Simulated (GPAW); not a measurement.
**LiPd (P-6m2): the Li K absorption edge**

What does one-electron theory with a core hole give for the Li K edge of LiPd (P-6m2)?

Program: GPAW 26.7.0. Level of theory: X-ray absorption from dipole matrix elements to empty bands, plane-wave PAW LDA. Results are calculated unless marked as measured.

Most raw output is cut from this account.

### Step 1. Set-up

The structure is hexagonal, space group P-6m2 (No. 187). The conventional cell has a = 2.767 Å, b = 2.767 Å, c = 4.131 Å, α = 90.00°, β = 90.00°, γ = 120.00°. Nearest to Pd lie 6 Li at 2.61 Å and 6 Pd at 2.77 Å. Li has 6 Pd at 2.61 Å and 6 Li at 2.77 Å nearest. Farther neighbours are not listed.

As a file:

```xyz
2
Lattice="2.7673 0.0000 0.0000 -1.3837 2.3966 0.0000 0.0000 0.0000 4.1306" Properties=species:S:1:pos:R:3 pbc="T T T"
Pd    0.0000    1.5977    2.0653
Li    0.0000    0.0000    0.0000
```

### Step 2. The field without a hole

A plain self-consistent run shows whether there is a gap, which decides the set-up of the core-hole run.

File scf.py:

```python
import numpy as np
from ase import Atoms
from ase.parallel import parprint, paropen
from gpaw import GPAW, PW, FermiDirac, Mixer, MixerDif, setup_paths
from gpaw.test import gen
setup_paths.insert(0, '.')
gen('Li', name='nch1s', xcname='LDA', corehole=(1, 0, 0), write_xml=True)
from gpaw.mpi import world
world.barrier()

atoms = Atoms('PdLi',
    cell=[[2.7673, 0, 0],
     [-1.38365, 2.3965521, 0],
     [0, 0, 4.1306]],
    scaled_positions=[[0.33333333, 0.66666667, 0.5],
     [0, 0, 0]],
    pbc=True)
atoms.calc = calc = GPAW(legacy_gpaw=True, mode=PW(500, force_complex_dtype=True), xc='LDA', setups={1: 'nch1s'},
    kpts={'size': (10, 10, 6), 'gamma': True}, occupations=FermiDirac(0.05),
    charge=0, mixer=Mixer(0.1, 5, 50), maxiter=150,
    convergence={'density': 0.0001, 'eigenstates': 1e-6}, txt='scf.txt')
energy = atoms.get_potential_energy() + calc.get_reference_energy()
ef = calc.get_fermi_level()
out = dict(energy=energy, fermi=ef, forces=atoms.get_forces().tolist())
parprint(f'all-electron energy {energy:.4f} eV, Fermi level {ef:.4f} eV')
ev = np.array([[calc.get_eigenvalues(k, s) for k in range(len(calc.get_ibz_k_points()))] for s in range(calc.get_number_of_spins())])
out['homo'], out['lumo'], out['counts'] = ev[ev < ef].max(), ev[ev > ef].min(), sorted(set((ev < ef).sum((0, 2)).tolist()))
out['filled'] = (ev[:, 0] < ef).sum(1).tolist()
import json
with paropen('out.json', 'w') as f:
    json.dump(out, f)
```

Launch:

```bash
$ OMP_NUM_THREADS=1 mpirun -n 4 gpaw python scf.py
```

Run time: 13 s. Hardware: 4 MPI ranks of Intel Xeon Platinum 8488C (Sapphire Rapids), shared host; peak memory 0.17 GiB.

The mesh shows no gap, so the system is treated as a metal and the core electron is put at the Fermi level (neutral cell).

### Step 3. Spectrum without a core hole, Li atom 2

This cheap baseline ignores the attraction of the hole: it shows the absorber's empty states as they are in the ground state. The data set with a hole of occupation 0 only carries the core orbital.

The absorber has 6 Pd at 2.61 Å and 6 Li at 2.77 Å (anticuboctahedral, as in hcp, site symmetry -6m2).

File xas.py:

```python
import numpy as np
from ase import Atoms
from ase.parallel import parprint, paropen
from gpaw import GPAW, PW, FermiDirac, Mixer, MixerDif, setup_paths
from gpaw.test import gen
setup_paths.insert(0, '.')
gen('Li', name='nch1s', xcname='LDA', corehole=(1, 0, 0), write_xml=True)
from gpaw.mpi import world
world.barrier()

atoms = Atoms('PdLi',
    cell=[[2.7673, 0, 0],
     [-1.38365, 2.3965521, 0],
     [0, 0, 4.1306]],
    scaled_positions=[[0.33333333, 0.66666667, 0.5],
     [0, 0, 0]],
    pbc=True)
atoms.calc = calc = GPAW(legacy_gpaw=True, mode=PW(500, force_complex_dtype=True), xc='LDA', setups={1: 'nch1s'},
    kpts={'size': (14, 14, 8), 'gamma': True}, occupations=FermiDirac(0.1),
    charge=0, mixer=Mixer(0.1, 5, 50), maxiter=150,
    convergence={'density': 0.0001, 'eigenstates': 1e-6}, txt='scf.txt')
energy = atoms.get_potential_energy() + calc.get_reference_energy()
ef = calc.get_fermi_level()
out = dict(energy=energy, fermi=ef, forces=atoms.get_forces().tolist())
parprint(f'all-electron energy {energy:.4f} eV, Fermi level {ef:.4f} eV')
ev = np.array([[calc.get_eigenvalues(k, s) for k in range(len(calc.get_ibz_k_points()))] for s in range(calc.get_number_of_spins())])
out['homo'], out['lumo'], out['counts'] = ev[ev < ef].max(), ev[ev > ef].min(), sorted(set((ev < ef).sum((0, 2)).tolist()))
out['filled'] = (ev[:, 0] < ef).sum(1).tolist()

from ase.units import Ha
from gpaw.xas import dipole_matrix_elements
nb = int(calc.get_number_of_electrons() / 2) + 25
top = nb
nscf = calc.fixed_density(kpts={'size': (9, 9, 6), 'gamma': True},
    convergence={'eigenstates': 1.0}, txt='nscf.txt')
nscf.diagonalize_full_hamiltonian(nbands=nb)
cell = atoms.cell.array
ops = [cell.T @ U.T @ np.linalg.inv(cell.T) for U in nscf.wfs.kd.symmetry.op_scc]
E = np.arange(-25, 34, 0.1)
fwhm = np.interp(E, [4, 25], [0.9, 3.5])
Y, X, zero, highest = 0, 0, 1e9, 1e9
for spin in range(nscf.get_number_of_spins()):
    wfs = nscf.wfs
    mine = wfs.bd.get_slice()  # this rank's bands
    A = dipole_matrix_elements(wfs.setups[1])
    eps = np.zeros((wfs.kd.nibzkpts, nb))
    d = np.zeros((3, A.shape[1], wfs.kd.nibzkpts, nb), complex)
    for kpt in wfs.kpt_u:
        if kpt.s == spin and 1 in kpt.P_ani:
            eps[kpt.k, mine] = kpt.eps_n * Ha
            d[:, :, kpt.k, mine] = (kpt.weight * wfs.nspins / 2) ** 0.5 * np.inner(A, kpt.P_ani[1])
    world.sum(eps)
    world.sum(d)
    T = np.einsum('amkn,bmkn->abkn', d, d.conj()).real
    T = sum(np.einsum('ai,ijkn,bj->abkn', R, T, R) for R in ops) / len(ops)
    empty = eps > ef
    zero, highest = min(zero, eps[empty].min()), min(highest, eps[:, top - 1].min())
    lines = [(eps, T, empty)] if spin == 0 else lines + [(eps, T, empty)]
for eps, T, empty in lines:
    f = np.einsum('aakn->akn', T).reshape(3, -1)
    x = eps.ravel() - zero
    w = np.interp(x, E, fwhm) / 2.35482
    g = np.exp(-0.5 * ((E[:, None] - x) / w) ** 2) / (w * (2 * np.pi) ** 0.5)
    Y = Y + (f * empty.ravel()) @ g.T
    X = X + (f * ~empty.ravel()) @ g.T
out.update(E=E.round(2).tolist(), xas=Y.tolist(), xes=X.tolist(), zero=zero, valid=highest - zero, nk=len(eps), nb=nb)
for i in range(0, len(E), 10):
    parprint(f'{E[i]:7.2f}', *(f'{v:10.3e}' for v in Y[:, i]))
import json
with paropen('out.json', 'w') as f:
    json.dump(out, f)
```

Launch:

```bash
$ OMP_NUM_THREADS=1 mpirun -n 4 gpaw python xas.py
```

It took 23 s on 4 MPI ranks; peak memory 0.23 GiB.

The Li K spectrum, Li atom 2, no core hole (energy from the lowest empty level; intensity scaled to a mean of 1 over the first 20 eV; polarised curves are means over the symmetry-equivalent atoms):

```csv
E (eV),isotropic,ε ⊥ c,ε ∥ c
-2.0,0.00,0.00,0.00
-1.5,0.00,0.00,0.00
-1.0,0.00,0.00,0.00
-0.5,0.02,0.02,0.01
0.0,0.13,0.15,0.09
0.5,0.41,0.44,0.33
1.0,0.57,0.59,0.54
1.5,0.73,0.82,0.54
2.0,0.92,1.09,0.57
2.5,0.88,0.99,0.65
3.0,0.55,0.55,0.55
3.5,0.65,0.60,0.77
4.0,0.72,0.72,0.72
4.5,0.57,0.64,0.42
5.0,0.34,0.33,0.35
5.5,0.29,0.27,0.33
6.0,0.48,0.53,0.39
6.5,0.76,0.85,0.58
7.0,0.90,0.97,0.75
7.5,0.87,0.94,0.74
8.0,0.84,0.92,0.69
8.5,0.89,0.95,0.76
9.0,0.92,0.96,0.83
9.5,0.89,0.94,0.79
10.0,0.89,0.93,0.81
10.5,1.04,1.05,1.02
11.0,1.35,1.35,1.35
11.5,1.67,1.70,1.61
12.0,1.85,1.89,1.76
12.5,1.86,1.88,1.81
13.0,1.76,1.73,1.80
13.5,1.62,1.56,1.75
14.0,1.51,1.43,1.66
14.5,1.42,1.34,1.58
15.0,1.36,1.27,1.54
15.5,1.30,1.17,1.56
16.0,1.24,1.06,1.59
16.5,1.17,0.98,1.56
17.0,1.10,0.94,1.43
17.5,1.05,0.96,1.23
18.0,1.01,1.00,1.03
18.5,1.00,1.05,0.88
19.0,0.99,1.09,0.79
19.5,0.99,1.10,0.76
20.0,0.97,1.08,0.75
20.5,0.94,1.04,0.75
21.0,0.91,1.00,0.73
21.5,0.86,0.94,0.69
22.0,0.81,0.89,0.65
22.5,0.75,0.83,0.60
23.0,0.69,0.76,0.55
23.5,0.64,0.70,0.52
24.0,0.60,0.65,0.49
24.5,0.56,0.61,0.47
25.0,0.54,0.58,0.46
25.5,0.53,0.56,0.48
26.0,0.53,0.55,0.50
26.5,0.53,0.53,0.54
27.0,0.54,0.52,0.57
27.5,0.54,0.51,0.60
28.0,0.53,0.49,0.61
28.5,0.53,0.48,0.62
29.0,0.52,0.48,0.62
29.5,0.52,0.47,0.62
30.0,0.53,0.48,0.64
30.5,0.55,0.49,0.67
31.0,0.58,0.51,0.70
31.5,0.60,0.54,0.74
32.0,0.62,0.56,0.75
```

Main maxima below 24 eV (height): 2.2 eV (0.96), 3.9 eV (0.73), 7.1 eV (0.90) and 12.3 eV (1.87). A K edge sees empty p states on the absorber.

The same matrix elements for filled bands give the Li K emission of Li atom 2 (ground-state approximation; energy from the lowest empty level, largest value 1):

```csv
E (eV),emission
-24.00,0.00
-23.25,0.00
-22.50,0.00
-21.75,0.00
-21.00,0.00
-20.25,0.00
-19.50,0.00
-18.75,0.00
-18.00,0.00
-17.25,0.00
-16.50,0.00
-15.75,0.00
-15.00,0.00
-14.25,0.00
-13.50,0.00
-12.75,0.00
-12.00,0.00
-11.25,0.00
-10.50,0.00
-9.75,0.00
-9.00,0.00
-8.25,0.00
-7.50,0.00
-6.75,0.00
-6.00,0.02
-5.25,0.10
-4.50,0.30
-3.75,0.71
-3.00,0.96
-2.25,0.84
-1.50,0.39
-0.75,0.14
0.00,0.06
0.75,0.00
1.50,0.00
2.25,0.00
3.00,0.00
```

Emission maxima: -2.8 eV (1.00).

### Step 4. Supercell without a hole, the energy reference

The photon energy needs a difference of total energies, so the cell and mesh of the coming hole run are first run without a hole.

Edit scf.py of step 2 so:

```diff
@@ -10,11 +10,25 @@
 
-atoms = Atoms('PdLi',
-    cell=[[2.7673, 0, 0],
-     [-1.38365, 2.3965521, 0],
-     [0, 0, 4.1306]],
-    scaled_positions=[[0.33333333, 0.66666667, 0.5],
-     [0, 0, 0]],
+atoms = Atoms('Pd8Li8',
+    cell=[[0, -4.7931042, -4.1306],
+     [0, 4.7931042, -4.1306],
+     [5.5346, 0, 4.1306]],
+    scaled_positions=[[0.58333333, 0.91666667, 0],
+     [0.08333333, 0.41666667, 0],
+     [0.83333333, 0.16666667, 0.5],
+     [0.45833333, 0.29166667, 0.25],
+     [0.20833333, 0.04166667, 0.75],
+     [0.33333333, 0.66666667, 0.5],
+     [0.95833333, 0.79166667, 0.25],
+     [0.70833333, 0.54166667, 0.75],
+     [0, 0, 0],
+     [0.5, 0.5, 0],
+     [0.25, 0.25, 0.5],
+     [0.875, 0.375, 0.25],
+     [0.625, 0.125, 0.75],
+     [0.75, 0.75, 0.5],
+     [0.375, 0.875, 0.25],
+     [0.125, 0.625, 0.75]],
     pbc=True)
-atoms.calc = calc = GPAW(legacy_gpaw=True, mode=PW(500, force_complex_dtype=True), xc='LDA', setups={1: 'nch1s'},
-    kpts={'size': (10, 10, 6), 'gamma': True}, occupations=FermiDirac(0.05),
+atoms.calc = calc = GPAW(legacy_gpaw=True, mode=PW(500, force_complex_dtype=True), xc='LDA', setups={8: 'nch1s'},
+    kpts={'size': (4, 4, 4), 'gamma': True}, occupations=FermiDirac(0.1),
     charge=0, mixer=Mixer(0.1, 5, 50), maxiter=150,
```

Launch:

```bash
$ OMP_NUM_THREADS=1 mpirun -n 4 gpaw python scf.py
```

Elapsed: 1.8 min, on 4 MPI ranks; peak memory 0.36 GiB; 7.3 min of CPU time.

Reference energy: -1098446.233 eV with the cores included.

### Step 5. Spectrum with XCH, Li atom 2

The holes are 6.3 Å apart. In GPAW the data set carries the hole's charge, so charge=0 means a charged cell and charge=-1 a neutral one. The excited electron is kept in the cell, where it fills the lowest empty states and screens the hole. After the field has converged, empty bands are computed with the density fixed and the dipole matrix elements are summed.

Edit xas.py of step 3 so:

```diff
@@ -6,3 +6,3 @@
 setup_paths.insert(0, '.')
-gen('Li', name='nch1s', xcname='LDA', corehole=(1, 0, 0), write_xml=True)
+gen('Li', name='fch1s', xcname='LDA', corehole=(1, 0, 1), write_xml=True)
 from gpaw.mpi import world
@@ -10,12 +10,26 @@
 
-atoms = Atoms('PdLi',
-    cell=[[2.7673, 0, 0],
-     [-1.38365, 2.3965521, 0],
-     [0, 0, 4.1306]],
-    scaled_positions=[[0.33333333, 0.66666667, 0.5],
-     [0, 0, 0]],
+atoms = Atoms('Pd8Li8',
+    cell=[[0, -4.7931042, -4.1306],
+     [0, 4.7931042, -4.1306],
+     [5.5346, 0, 4.1306]],
+    scaled_positions=[[0.58333333, 0.91666667, 0],
+     [0.08333333, 0.41666667, 0],
+     [0.83333333, 0.16666667, 0.5],
+     [0.45833333, 0.29166667, 0.25],
+     [0.20833333, 0.04166667, 0.75],
+     [0.33333333, 0.66666667, 0.5],
+     [0.95833333, 0.79166667, 0.25],
+     [0.70833333, 0.54166667, 0.75],
+     [0, 0, 0],
+     [0.5, 0.5, 0],
+     [0.25, 0.25, 0.5],
+     [0.875, 0.375, 0.25],
+     [0.625, 0.125, 0.75],
+     [0.75, 0.75, 0.5],
+     [0.375, 0.875, 0.25],
+     [0.125, 0.625, 0.75]],
     pbc=True)
-atoms.calc = calc = GPAW(legacy_gpaw=True, mode=PW(500, force_complex_dtype=True), xc='LDA', setups={1: 'nch1s'},
-    kpts={'size': (14, 14, 8), 'gamma': True}, occupations=FermiDirac(0.1),
-    charge=0, mixer=Mixer(0.1, 5, 50), maxiter=150,
+atoms.calc = calc = GPAW(legacy_gpaw=True, mode=PW(500, force_complex_dtype=True), xc='LDA', setups={8: 'fch1s'},
+    kpts={'size': (4, 4, 4), 'gamma': True}, occupations=FermiDirac(0.1),
+    charge=-1, mixer=Mixer(0.1, 5, 50), maxiter=150,
     convergence={'density': 0.0001, 'eigenstates': 1e-6}, txt='scf.txt')
@@ -31,10 +45,9 @@
 from gpaw.xas import dipole_matrix_elements
-nb = int(calc.get_number_of_electrons() / 2) + 25
-top = nb
-nscf = calc.fixed_density(kpts={'size': (9, 9, 6), 'gamma': True},
-    convergence={'eigenstates': 1.0}, txt='nscf.txt')
-nscf.diagonalize_full_hamiltonian(nbands=nb)
+nb = int(calc.get_number_of_electrons() / 2) + 173
+top, nb = nb, nb + 8 + nb // 12
+nscf = calc.fixed_density(kpts={'size': (4, 4, 4), 'gamma': True}, nbands=nb,
+    convergence={'bands': top, 'eigenstates': 5e-3}, maxiter=60, txt='nscf.txt')
 cell = atoms.cell.array
 ops = [cell.T @ U.T @ np.linalg.inv(cell.T) for U in nscf.wfs.kd.symmetry.op_scc]
-E = np.arange(-25, 34, 0.1)
+E = np.arange(-6, 34, 0.1)
 fwhm = np.interp(E, [4, 25], [0.9, 3.5])
@@ -44,3 +57,3 @@
     mine = wfs.bd.get_slice()  # this rank's bands
-    A = dipole_matrix_elements(wfs.setups[1])
+    A = dipole_matrix_elements(wfs.setups[8])
     eps = np.zeros((wfs.kd.nibzkpts, nb))
@@ -48,5 +61,5 @@
     for kpt in wfs.kpt_u:
-        if kpt.s == spin and 1 in kpt.P_ani:
+        if kpt.s == spin and 8 in kpt.P_ani:
             eps[kpt.k, mine] = kpt.eps_n * Ha
-            d[:, :, kpt.k, mine] = (kpt.weight * wfs.nspins / 2) ** 0.5 * np.inner(A, kpt.P_ani[1])
+            d[:, :, kpt.k, mine] = (kpt.weight * wfs.nspins / 2) ** 0.5 * np.inner(A, kpt.P_ani[8])
     world.sum(eps)
```

Launch:

```bash
$ OMP_NUM_THREADS=1 mpirun -n 4 gpaw python xas.py
```

The job ended after 4 min (4 MPI ranks; peak memory 0.6 GiB; 16 min of CPU time).

The Li K spectrum, Li atom 2, excited-electron core hole (neutral cell) (energy from the lowest empty level; intensity scaled to a mean of 1 over the first 20 eV; polarised curves are means over the symmetry-equivalent atoms):

```csv
E (eV),isotropic,ε ⊥ c,ε ∥ c
-2.0,0.00,0.00,0.00
-1.5,0.00,0.00,0.00
-1.0,0.00,0.00,0.00
-0.5,0.09,0.10,0.05
0.0,0.48,0.59,0.28
0.5,1.06,1.30,0.57
1.0,1.32,1.63,0.71
1.5,1.32,1.54,0.89
2.0,1.15,1.20,1.06
2.5,0.88,0.83,0.96
3.0,0.63,0.55,0.79
3.5,0.71,0.69,0.76
4.0,0.79,0.83,0.72
4.5,0.59,0.64,0.47
5.0,0.57,0.66,0.39
5.5,0.87,0.98,0.65
6.0,1.19,1.30,0.98
6.5,1.31,1.39,1.17
7.0,1.32,1.34,1.26
7.5,1.31,1.33,1.27
8.0,1.33,1.34,1.32
8.5,1.36,1.31,1.45
9.0,1.43,1.31,1.68
9.5,1.53,1.39,1.80
10.0,1.61,1.54,1.76
10.5,1.67,1.68,1.66
11.0,1.64,1.68,1.57
11.5,1.48,1.48,1.50
12.0,1.25,1.16,1.43
12.5,1.03,0.89,1.33
13.0,0.90,0.75,1.20
13.5,0.83,0.72,1.05
14.0,0.81,0.76,0.91
14.5,0.80,0.80,0.82
15.0,0.77,0.77,0.77
15.5,0.72,0.70,0.75
16.0,0.66,0.63,0.71
16.5,0.62,0.60,0.65
17.0,0.61,0.63,0.57
17.5,0.63,0.68,0.51
18.0,0.64,0.73,0.48
18.5,0.66,0.75,0.47
19.0,0.65,0.74,0.48
19.5,0.63,0.71,0.49
20.0,0.61,0.67,0.49
20.5,0.58,0.63,0.48
21.0,0.55,0.59,0.46
21.5,0.52,0.56,0.44
22.0,0.49,0.53,0.43
22.5,0.48,0.50,0.42
23.0,0.46,0.49,0.42
23.5,0.45,0.47,0.42
24.0,0.45,0.46,0.44
24.5,0.46,0.45,0.48
25.0,0.47,0.44,0.52
25.5,0.48,0.44,0.57
26.0,0.49,0.44,0.61
26.5,0.50,0.44,0.63
27.0,0.51,0.45,0.64
27.5,0.52,0.45,0.65
28.0,0.53,0.47,0.65
28.5,0.54,0.49,0.65
29.0,0.56,0.51,0.66
29.5,0.58,0.53,0.67
30.0,0.60,0.56,0.69
30.5,0.62,0.58,0.70
31.0,0.63,0.60,0.69
31.5,0.63,0.61,0.67
32.0,0.62,0.62,0.62
```

Main maxima below 24 eV (height): 1.2 eV (1.34), 3.9 eV (0.80), 10.6 eV (1.68) and 18.6 eV (0.66). 

The total-energy difference is 56.31 eV. One term is added: -3.34 eV, since the hole is spin-paired here and a spin-polarised one costs that much less in the free atom (computed apart). The photon energy is then 52.97 eV. The tabulated edge of the element is 54.7 eV. The functional leaves an error in such absolute values: in the free atom LDA prices this hole 1.0 eV below PBE (computed apart), and PBE is itself good to a few eV.

### Step 6. Supercell without a hole, the energy reference

The mesh changes for the next run, so it gets a reference energy of its own.

Edit scf.py of step 4 so:

```diff
@@ -32,3 +32,3 @@
 atoms.calc = calc = GPAW(legacy_gpaw=True, mode=PW(500, force_complex_dtype=True), xc='LDA', setups={8: 'nch1s'},
-    kpts={'size': (4, 4, 4), 'gamma': True}, occupations=FermiDirac(0.1),
+    kpts={'size': (3, 3, 3), 'gamma': True}, occupations=FermiDirac(0.1),
     charge=0, mixer=Mixer(0.1, 5, 50), maxiter=150,
```

Launch:

```bash
$ OMP_NUM_THREADS=1 mpirun -n 4 gpaw python scf.py
```

Elapsed: 61 s, on 4 MPI ranks; peak memory 0.34 GiB; 4 min of CPU time.

Reference energy: -1098446.287 eV with the cores included.

(Continued in part 2 of 2.)

[Logs are printed without paths, hosts, clocks, repeated set-up lines and the standing remarks that a program may print on its own settings, such as how far it seeks lower states.]

[Hosts, paths, dates, database ids (printed as entryN), source tags and the programs' standing remarks are cut or masked in the printed files.]

[Lists of maxima count a maximum above −3 eV only where it reaches 4 % of the highest in the window and stands out from its surroundings by 2 % of it (1.5 % where it reaches 55 %); shoulders and weaker maxima are passed over, and of the rest the first, up to two pre-edge ones and the few strongest are named.]
